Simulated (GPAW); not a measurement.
# Calculated records

```json
{"subject": "Core-hole calculation of the O K edge in HfO2 (P2_1/c)", "lattice_ang": [[5.118, 0.0, 0.0], [0.0, 5.1857, 0.0], [-0.8587, 0.0, 5.2139]], "atoms": [["Hf", 0.2755, 0.4603, 0.708], ["Hf", 0.7245, 0.9603, 0.792], ["Hf", 0.7245, 0.5397, 0.292], ["Hf", 0.2755, 0.0397, 0.208], ["O", 0.0742, 0.1684, 0.8467], ["O", 0.9258, 0.6684, 0.6533], ["O", 0.9258, 0.8316, 0.1533], ["O", 0.0742, 0.3316, 0.3467], ["O", 0.4487, 0.7419, 0.9801], ["O", 0.5513, 0.2419, 0.5199], ["O", 0.5513, 0.2581, 0.0199], ["O", 0.4487, 0.7581, 0.4801]], "method": "X-ray absorption from dipole matrix elements to empty bands, plane-wave PAW revPBE (and 1 further level or step)", "program": "GPAW 26.7.0", "settings_of_one_run": "absorber element O, edge K, core hole FCH, cutoff 500 eV, 4×4×4 k-mesh, smearing width 0.02 eV, charge keyword 0 e, hole distance 5.118 Å, k mesh spectrum 5×5×5, empty bands 105, core width tabulated 0.1559 eV", "cost": "11 runs, 18 min in all on 4 MPI ranks of Intel Xeon Platinum 8375C at 2.90GHz (Ice Lake), shared host (the runs of this entry)", "notes": "The holes are only 5.1 Å apart, so the shape is probably not converged with cell size; no larger cell was run here. The mesh is coarse (0.25 Å⁻¹ between points), so small maxima may be mesh ripples. The structure is a published determination, not relaxed.", "results": {"absorber_and_edge": "O K, atom 5 of the ground-state input (counted from 1)", "surroundings": "1 Hf at 2.03 Å, 1 Hf at 2.07 Å and 1 Hf at 2.12 Å (distorted trigonal planar, site symmetry 1)", "highest_intensity_below_16_ev": "4.8 eV above the zero, height 2.28", "photon_energy_of_the_zero_with_the_added_terms": "531.5 eV (raw 540.4 eV; uncertain by a few eV)"}}
```

[Logs are printed without paths, hosts, clocks, repeated set-up lines and the standing remarks that a program may print on its own settings, such as how far it seeks lower states.]

[Hosts, paths, dates, database ids (printed as entryN), source tags and the programs' standing remarks are cut or masked in the printed files.]

[Lists of maxima count a maximum above −3 eV only where it reaches 4 % of the highest in the window and stands out from its surroundings by 2 % of it (1.5 % where it reaches 55 %); shoulders and weaker maxima are passed over, and of the rest the first, up to two pre-edge ones and the few strongest are named.]
